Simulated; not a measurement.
**Sr2YbRuO6: which magnetic order is lowest**

Does Sr2YbRuO6 prefer parallel or opposed moments?

Calculated with an electronic-structure code; PBEsol with U = 2 eV on Ru d and U = 6 eV on Yb f; plane-wave spin-polarised DFT, collinear, default PAW files, self-consistent single point.

Experimental background.

For Sr2YbRuO6, monoclinic ordered double perovskite (polycrystalline, solid-state reaction, 2 K), “Investigation of the magnetic ground state of the ordered double perovskite Sr2YbRuO6: a tale of two transitions” (2020, arxiv:2002.10985) gives, by neutron powder diffraction: moment (ordered Ru5+ moment) 2.1 ± 0.01 μB.

## (1) The starting structure

Symmetry: P2_1/c, No. 14, monoclinic system. Conventional cell: a = 5.779 Å, b = 5.862 Å, c = 9.999 Å, α = 90.00°, β = 124.91°, γ = 90.00°. Sr has 8 O at 2.53 to 2.90 Å nearest. Nearest to Yb lie 6 O at 2.26 to 2.28 Å. Ru has 6 O at 1.94 to 1.95 Å nearest. Nearest to O lie 1 Ru at 1.95 Å and 1 Yb at 2.28 Å and 3 Sr at 2.56 to 2.87 Å. Nearest to O lie 1 Ru at 1.94 Å and 1 Yb at 2.26 Å and 2 Sr at 2.53 to 2.62 Å. Nearest to O lie 1 Ru at 1.95 Å and 1 Yb at 2.26 Å and 3 Sr at 2.55 to 2.90 Å. Farther neighbours and most contacts between anions are not listed.

## (2) Start 1: ferro ++++

A self-consistent run from these starting moments shows which magnetic state they lead to.

All moments start parallel, the simplest order.

File input.yaml:

```yaml
crystal:
  lattice:
    - [5.778997, 0.0, 0.0]
    - [0.0, 5.861988, 0.0]
    - [-5.722525, 0.0, 8.199313]
  atoms:
    - { symbol: Sr, position: [0.758859, 0.542114, 0.249842] }
    - { symbol: Sr, position: [0.241141, 0.042114, 0.250158] }
    - { symbol: Sr, position: [0.758859, 0.957886, 0.749842] }
    - { symbol: Sr, position: [0.241141, 0.457886, 0.750158] }
    - { symbol: Yb, position: [0.5, 0.0, 0.0], spin: 1.0 }
    - { symbol: Yb, position: [0.5, 0.5, 0.5], spin: 1.0 }
    - { symbol: Ru, position: [0.0, 0.5, 0.0], spin: 2.0 }
    - { symbol: Ru, position: [0.0, 0.0, 0.5], spin: 2.0 }
    - { symbol: O, position: [0.853236, 0.730416, 0.542722] }
    - { symbol: O, position: [0.306285, 0.020437, 0.730007] }
    - { symbol: O, position: [0.693715, 0.520437, 0.769993] }
    - { symbol: O, position: [0.693715, 0.979563, 0.269993] }
    - { symbol: O, position: [0.146764, 0.269584, 0.457278] }
    - { symbol: O, position: [0.771316, 0.193704, 0.53979] }
    - { symbol: O, position: [0.228684, 0.693704, 0.96021] }
    - { symbol: O, position: [0.853236, 0.769584, 0.042722] }
    - { symbol: O, position: [0.306285, 0.479563, 0.230007] }
    - { symbol: O, position: [0.146764, 0.230416, 0.957278] }
    - { symbol: O, position: [0.771316, 0.306296, 0.03979] }
    - { symbol: O, position: [0.228684, 0.806296, 0.46021] }
magnetization:
  spin_polarized: true
kpoints:
  mp_grid: { grid: [6, 6, 4] }
hamiltonian:
  xc: pbesol
  hubbard:
    sites:
      - { species: Ru, l: d, u_eff: 2.0 }
      - { species: Yb, l: f, u_eff: 6.0 }
scf:
  occupations: { method: fermi_dirac, width: 0.1 }
checkpoint:
  write: ground.run
  compress: false
  write_wavefunctions: false
  write_every: 100000
```

The run is started by

```console
$ dft run input.yaml --threads 32 --pin off --max-ram 143360MiB --backend cuda --events-out ev --progress --plain --runs-dir out
```

Numbers of over 12 decimals in the logs are rounded to 6 here.

Log:

```text
Sr: projections on atomic orbitals take those of the free atom [Ar 3d10] 4s2 4p6 5s2, of charge +0.00 (hamiltonian.pseudopotentials.projection_atoms); the dataset's partial waves leave at most 2.8e-6 of an orbital's norm unspanned inside its sphere
Yb: projections on atomic orbitals take those of the free atom [Kr 4d10] 4f14 5s2 5p6 5d0 6s2, of charge +0.00 (hamiltonian.pseudopotentials.projection_atoms); the dataset's partial waves leave at most 1.5e-4 of an orbital's norm unspanned inside its sphere
Ru: projections on atomic orbitals take those of the free atom [Ar 3d10] 4s2 4p6 4d7 5s1, of charge +0.00 (hamiltonian.pseudopotentials.projection_atoms); the dataset's partial waves leave at most 8.1e-6 of an orbital's norm unspanned inside its sphere
O: projections on atomic orbitals take those of the free atom [He] 2s2 2p4, of charge +0.00 (hamiltonian.pseudopotentials.projection_atoms); the dataset's partial waves leave at most 1.9e-8 of an orbital's norm unspanned inside its sphere
Engine: dft, aarch64-unknown-linux-gnu
Pseudopotentials: kind: paw
Pseudopotential: Sr, paw, valence charge 10, recommended cutoff 420 eV (normal), Sr.paw
Pseudopotential: Yb, paw, valence charge 24, recommended cutoff 420 eV (normal), Yb.paw
Pseudopotential: Ru, paw, valence charge 16, recommended cutoff 420 eV (normal), Ru.paw
Pseudopotential: O, paw, valence charge 6, recommended cutoff 420 eV (normal), O.paw
Functional definition: PBEsol
  exchange = pbesol_x
  correlation = pbesol_c
concurrent solve slots: 28 of 32 are kept, ahead of what memory takes: no pass of the eigensolver takes more rounds on 28
[...]
Crystal: 20 atoms, lattice volume = 277.763 Å³
Basis set: ecut = 420 eV, 5443 PW (Γ)
Bands: 119, of which v1, the nominal top of the filled ones, is band 96 counted from 1 (95 counted from 0)
Symmetry: 4 space group operations
Space group: P21/c (ITA 14), of the structure as read, at distance tolerance 6.5e-5 Å
Magnetic group: BNS 14.75 (UNI 82), of the structure as read, at distance tolerance 6.5e-5 Å
k-points: 56 of 144
Non-local potential: Sr, projectors of the file, l = 0: 3, l = 1: 2, l = 2: 2
Non-local potential: Yb, projectors of the file, l = 0: 3, l = 1: 2, l = 2: 2, l = 3: 3
Non-local potential: Ru, projectors of the file, l = 0: 3, l = 1: 2, l = 2: 2, l = 3: 1
Non-local potential: O, projectors of the file, l = 0: 2, l = 1: 2, l = 2: 1
PAW form: soft (Blöchl's): semilocal exchange-correlation on the pseudo side does not see the compensation charge
PAW frozen core: Sr, regenerated for the run's functional, and the local potential with it (the file was generated under x = pbe(κ = 0.804, μ = 0.219515), c = pbe(β = 0.066725))
PAW frozen core: Yb, regenerated for the run's functional, and the local potential with it (the file was generated under x = pbe(κ = 0.804, μ = 0.219515), c = pbe(β = 0.066725))
PAW frozen core: Ru, regenerated for the run's functional, and the local potential with it (the file was generated under x = pbe(κ = 0.804, μ = 0.219515), c = pbe(β = 0.066725))
PAW frozen core: O, regenerated for the run's functional, and the local potential with it (the file was generated under x = pbe(κ = 0.804, μ = 0.219515), c = pbe(β = 0.066725))
PAW one-centre angular grid: Sr, 110 points (default); XC on 64 Gauss nodes
PAW one-centre angular grid: Yb, 590 points (default); XC on 64 Gauss nodes
PAW one-centre angular grid: Ru, 590 points (default); XC on 64 Gauss nodes
[...]
Initial density: superposition of atomic densities (chi_scale 0.1, normalization cell, long waves kept (reshape's long-wave potential 0.01 eV rms))
Starting moments: Σ|m| = 6 μB on 4 of 20 sites
Initial wavefunctions: pseudopotential atomic-orbital guess
[...]
Functional: x = pbesol(κ = 0.804, μ = 0.123457), c = pbesol(β = 0.046)
SCF iter   1: F=—  HF=-59707.001637 eV  |F-HF|=—  |Δ(HF+E_count)|=         —  Δρ=1.16e-1 (↑5.26e-2 ↓1.16e-1)  dr2=7.82e1  dr2_m=5.34e0  M=7.998 μB ∫|m|=8.192 μB  β_m=0.30  ethr=3.10e-3  ⟨swp⟩=9.7  Hψ=70335  notcnv=0  defer=189
preconditioner: auto → Kerker (q_TF=auto, 2.565 Å⁻¹)  [metal: Δε(μ)=0.031 eV  Ē_g=12.460 eV  σ=0.100 eV  W_gap=0.08  n_scr=90 (ndim 8)  ℏωp=28.5 eV  f_vac=0.000  D(μ)=21.23/eV (n_scr^D=228)]
spin=Collinear: Kerker preconditioning applied to the charge; magnetization (m = ρ↑ − ρ↓) channel mixes plain (no charge-response kernel on spin).
SCF iter   2: F=—  HF=-59711.330726 eV  |F-HF|=—  |Δ(HF+E_count)|=    4.33e0  Δρ=9.03e-2 (↑4.57e-2 ↓9.03e-2)  dr2=5.25e1  dr2_m=4.72e0  M=4.000 μB ∫|m|=4.336 μB  β_m=0.30  ethr=3.10e-3  ⟨swp⟩=4.2  Hψ=37633  notcnv=0  defer=325
[...]
SCF iter  11: F=—  HF=-59697.924466 eV  |F-HF|=—  |Δ(HF+E_count)|=    1.29e0  Δρ=2.75e-2 (↑2.64e-2 ↓2.75e-2)  dr2=8.68e0  dr2_m=4.11e-3  M=7.959 μB ∫|m|=8.124 μB  β_m=0.30  ethr=7.42e-5  ⟨swp⟩=2.3  Hψ=15487  notcnv=0  defer=1673
Mixer restart at iter 11: flushing history
spin-set hold released at iteration 11 (site moments contracting): the magnetisation degrees of freedom join the quasi-Newton model from the next iteration; the mixer history was flushed
SCF iter  12: F=—  HF=-59697.173490 eV  |F-HF|=—  |Δ(HF+E_count)|=   7.51e-1  Δρ=1.34e-2 (↑1.34e-2 ↓6.62e-3)  dr2=1.69e0  dr2_m=3.75e-2  M=7.870 μB ∫|m|=8.019 μB  β_m=0.37  ethr=7.42e-5  ⟨swp⟩=3.2  Hψ=30962  notcnv=0  defer=1673
[...]
SCF iter  73: F=-59696.956588 eV  HF=-59696.956588 eV  |F-HF|=1.74e-8  |Δ(HF+E_count)|=   1.80e-6  Δρ=2.84e-6 (↑1.68e-6 ↓2.84e-6)  dr2=3.95e-8  dr2_m=2.31e-9  M=7.942 μB ∫|m|=8.088 μB  ethr=1.22e-12  ⟨swp⟩=6.0  Hψ=55392  notcnv=0
SCF 1 converged in 73 iterations: F = -59696.956588 eV  dr2 = 3.95e-8
  greatest PAW one-centre occupation: 1.000 electrons in one spin orbital (limit 2), on the Ru atom at site 7 (counted from 0), in its partial waves of l = 0
concurrent solve slots: 28 of 32 are kept, ahead of what memory takes: no pass of the eigensolver takes more rounds on 28
[...]
Starting moments: Σ|m| = 6 μB on 4 of 20 sites; this step starts from the density that it was given
[...]
SCF iter   1: F=—  HF=-59695.928953 eV  |F-HF|=—  |Δ(HF+E_count)|=         —  Δρ=6.72e-3 (↑6.64e-4 ↓6.72e-3)  dr2=3.64e-2  dr2_m=3.04e-2  M=7.826 μB ∫|m|=7.972 μB  ethr=5.21e-7  ⟨swp⟩=2.2  Hψ=125897  notcnv=0
preconditioner: auto → Kerker (q_TF=auto, 2.565 Å⁻¹)  [metal: Δε(μ)=0.145 eV  Ē_g=13.618 eV  σ=0.100 eV  W_gap=0.31  n_scr=90 (ndim 8)  ℏωp=28.5 eV  f_vac=0.005  D(μ)=1.49/eV (n_scr^D=2)]
spin=Collinear: Kerker preconditioning applied to the charge; magnetization (m = ρ↑ − ρ↓) channel mixes plain (no charge-response kernel on spin).
SCF iter   2: F=—  HF=-59696.957324 eV  |F-HF|=—  |Δ(HF+E_count)|=         —  Δρ=7.16e-4 (↑4.23e-4 ↓7.16e-4)  dr2=2.90e-3  dr2_m=1.70e-4  M=7.951 μB ∫|m|=8.097 μB  ethr=5.21e-7  ⟨swp⟩=2.0  Hψ=52476  notcnv=0
[...]
SCF iter   7: F=-59696.956591 eV  HF=-59696.956591 eV  |F-HF|=1.25e-8  |Δ(HF+E_count)|=  3.64e-11  Δρ=1.48e-6 (↑1.48e-6 ↓1.27e-6)  dr2=1.35e-8  dr2_m=3.94e-10  M=7.942 μB ∫|m|=8.088 μB  ethr=6.97e-12  ⟨swp⟩=2.2  Hψ=56878  notcnv=0
SCF 2 converged in 7 iterations: F = -59696.956591 eV  dr2 = 1.35e-8
an SCF from another whole filling of 2 corrected shells (2 electrons), with the run's symmetry operations kept, reached no lower state that the run goes on to. This is no proof of a minimum. Whole fillings of corrected shells: 1 of 1 tried, 0 with no close
concurrent solve slots: 28 of 32 are kept, ahead of what memory takes: no pass of the eigensolver takes more rounds on 28
[...]
iter 1 solved again at ethr=2.06e-11 eV; its pass at ethr=5.21e-7 eV (dr2=3.95e-8 eV) is discarded
[...]
SCF iter   3: F=-59696.956591 eV  HF=-59696.956591 eV  |F-HF|=8.19e-8  |Δ(HF+E_count)|=   4.41e-5  Δρ=2.38e-6 (↑1.96e-6 ↓2.38e-6)  dr2=2.79e-8  dr2_m=2.08e-9  M=7.942 μB ∫|m|=8.088 μB  ethr=5.21e-11  ⟨swp⟩=3.0  Hψ=49715  notcnv=0
an SCF along what the orbitals of the run's state read of its open shells (or to have them read: on a GPU, or by another smearing), with the run's symmetry operations kept, reached no lower state that the run goes on to. This is no proof of a minimum
[...]
Symmetry: 2 space group operations
k-points: 76 of 144
[...]
iter 1 solved again at ethr=2.06e-11 eV; its pass at ethr=5.21e-7 eV (dr2=3.95e-8 eV) is discarded
SCF iter   1: F=—  HF=-59696.956588 eV  |F-HF|=—  |Δ(HF+E_count)|=         —  Δρ=2.84e-6 (↑1.68e-6 ↓2.84e-6)  dr2=3.95e-8  dr2_m=2.31e-9  M=7.942 μB ∫|m|=8.088 μB  ethr=2.06e-11  ⟨swp⟩=1.0  Hψ=87737  notcnv=0
[...]
SCF iter   2: F=—  HF=-59696.956543 eV  |F-HF|=—  |Δ(HF+E_count)|=   4.46e-5  Δρ=1.62e-5 (↑1.62e-5 ↓1.31e-5)  dr2=9.83e-7  dr2_m=7.39e-8  M=7.942 μB ∫|m|=8.088 μB  ethr=5.21e-7  ⟨swp⟩=2.0  Hψ=57924  notcnv=0
SCF iter   3: F=—  HF=-59696.956591 eV  |F-HF|=—  |Δ(HF+E_count)|=   4.74e-5  Δρ=3.83e-6 (↑1.97e-6 ↓3.83e-6)  dr2=6.85e-8  dr2_m=5.90e-9  M=7.942 μB ∫|m|=8.088 μB  ethr=5.21e-11  ⟨swp⟩=3.0  Hψ=70899  notcnv=0
SCF iter   4: F=-59696.956591 eV  HF=-59696.956591 eV  |F-HF|=2.15e-9  |Δ(HF+E_count)|=   2.14e-7  Δρ=5.00e-7 (↑3.07e-7 ↓5.00e-7)  dr2=2.12e-9  dr2_m=1.00e-10  M=7.942 μB ∫|m|=8.088 μB  ethr=5.21e-11  ⟨swp⟩=2.0  Hψ=47925  notcnv=0
an SCF along what the orbitals of the run's state read of its open shells (or to have them read: on a GPU, or by another smearing), with 2 of the crystal's symmetry operations given up (76 k-points in place of 56), reached no lower state that the run goes on to. This is no proof of a minimum
SCF converged after 73 iterations
Magnetization: 7.9420 μB (99.9710 up, 92.0290 down)
Absolute magnetization: 8.0925 μB (∫|ρ↑−ρ↓|, with the PAW one-centre terms)
Spin contamination: 0.0197 ħ² per cell (⟨S²⟩ above its minimum at these occupations)
Per-site moments (μB) at R_I (Å): [(0.00934127, 1.045221), (0.00934127, 1.045221), (0.00934127, 1.045221), (0.00934127, 1.045221), (0.965219, 0.931207), (0.965219, 0.931207), (1.515052, 0.801663), (1.515052, 0.801663), (0.116305, 0.805578), (0.118674, 0.801663), (0.118674, 0.801663), (0.118674, 0.801663), (0.116305, 0.805578), (0.120468, 0.803687), (0.120468, 0.803687), (0.116305, 0.8055776 [...]
Free energy (F): -59696.956588 eV
Harris-Foulkes:  -59696.956588 eV  (|F-HF|=1.74e-8)
Internal energy: -59696.925138 eV  (E = F + TS)
E sigma→0 (E₀):  -59696.940863 eV
Entropy (-TS):   -0.031450 eV (-1.572 meV/atom)
Fermi energy:    10.432838 eV
--- Per-component energies (eV) ---
  E_band       = -771.876354
  E_kinetic    = 4831.983780
  E_local      = -22931.884530  (includes V_loc(G=0)·N_el)
  E_nonlocal   = 3082.890630
  E_hartree    = 8853.978614
  E_xc         = -2281.089596
  E_vxc        = -2673.302959  (∫ρ·V_xc dr)
  E_hubbard    = 3.984459  (on-site DFT+U / exact-exchange correction)
  E_vhub       = -82.228102  (the Hubbard potential's part of the band-sum identity)
  E_paw        = -33613.305106  (= ΣΔE_a)
  E_vpaw       = -707.320866  (= ΣTr[D̂ρ^β])
  E_aug_tail   = 0.028716  (compensation charges beyond the density's cutoff)
  E_ewald      = -17647.237930
  E_core_change = 3.725825  (= ΣΔE_core)
  E_smearing   = -0.031450  (= −TS)
  E_closure    = 0.000000  (closes the sum)
  Σ components = -59696.956588   (vs F -59696.956588, Δ=0.00e0)
Occupation matrices written to <dir>
```

Wall time 48 s (1 × NVIDIA GB200 with 32 threads of Arm Neoverse V2, shared host); peak memory 6.5 GiB; 11 min of CPU time.

Site moment by atom:

| atom | site moment (μB) |
| --- | --- |
| Sr1 | 0.01 |
| Sr2 | 0.01 |
| Sr3 | 0.01 |
| Sr4 | 0.01 |
| Yb5 | 0.97 |
| Yb6 | 0.97 |
| Ru7 | 1.52 |
| Ru8 | 1.52 |
| O9 | 0.12 |
| O10 | 0.12 |
| O11 | 0.12 |
| O12 | 0.12 |
| O13 | 0.12 |
| O14 | 0.12 |
| O15 | 0.12 |
| O16 | 0.12 |
| O17 | 0.12 |
| O18 | 0.12 |
| O19 | 0.12 |
| O20 | 0.12 |

The run ends ferromagnetic, with moments up to 1.52 μB.

[end of part 1 of 4]

[Logs and program files are shortened in this print: banners, set-up blocks, solver, clock and traceback lines can be left out without a mark of their own.]

[Logs are printed without paths, hosts, clocks, repeated set-up lines and the standing remarks that a program may print on its own settings, such as how far it seeks lower states.]

[Hosts, paths, dates, database ids (printed as entryN), source tags and the programs' standing remarks are cut or masked in the printed files.]

[Where a cell is said to come from a database of computed structures, the database is the Materials Project.]
